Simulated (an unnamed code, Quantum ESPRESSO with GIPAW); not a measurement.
# C_Q, η_Q and the second-order shift of 75As in KAsF6

A plane-wave PAW calculation (PBEsol, the unnamed code) gives this electric field gradient, in 10²¹ V/m² and Cartesian axes, at one As site of KAsF6 (atom 1; AsF6; site symmetry -3m):

```
      0.1918        0.0000        0.0000
      0.0000        0.1918        0.0000
      0.0000        0.0000       -0.3836
```

75As has spin 3/2, Q = 0.311 barn and |γ|/2π = 7.3150 MHz/T. The cell is the R-3m form of a database entry, atoms relaxed, static and at 0 K. 

**Task.** Find C_Q, η_Q and ν_Q, and the shift and width of the central transition under fast MAS at 14.1 T and 20 T.

1. The tensor is symmetric and traceless. Its eigenvalues, ordered by size, are V_xx = 0.1918, V_yy = 0.1918 and V_zz = -0.3836.

2. η_Q = (V_xx − V_yy)/V_zz = 0.000.

3. C_Q = eQV_zz/h. One unit of 10²¹ V/m² with one barn gives 24.18 MHz, so C_Q = 24.18 × 0.311 × −0.3836 = -2.885 MHz. A spectrum shows its size, not its sign.

4. ν_Q = 3C_Q/[2I(2I−1)] = 1.442 MHz in size, and P_Q = |C_Q|√(1 + η²/3) = 2.885 MHz.

5. The resonances lie at ν0 = 103.14 and 146.30 MHz, so ν_Q/ν0 is 0.014 at most and second order holds. The centre of gravity moves by δ_Q = −(3/40)(P_Q/ν0)² F × 10⁶ ppm, with F = [I(I+1) − 3/4]/[I²(2I−1)²] = 0.3333: -19.6 ppm at 14.1 T and -9.72 ppm at 20 T.

6. Summing the second-order term over orientations gives a full width of 41.9 ppm (4.3 kHz) and 20.8 ppm (3.0 kHz). In ppm both fall as 1/B²: (14.1/20)² = 0.497. The spinning rate must pass the static width for this shape to show cleanly.

Measured cost: 1.1 s on 4 threads of Arm Neoverse V2, shared host (unnamed code, SCF and fields at the nuclei, PBEsol, KAsF6, 8 atoms, k-mesh 4×4×4, cutoff 420 eV).

[Banner, clock, file and message-heading lines were taken out of the pw.x and gipaw.x logs.]

[Logs are printed without paths, hosts, clocks, repeated set-up lines and the standing remarks that a program may print on its own settings, such as how far it seeks lower states.]

[Hosts, paths, dates, database ids (printed as entryN), source tags and the programs' standing remarks are cut or masked in the printed files.]

[This study's Quantum ESPRESSO runs used a patched development version (8.0dev).]
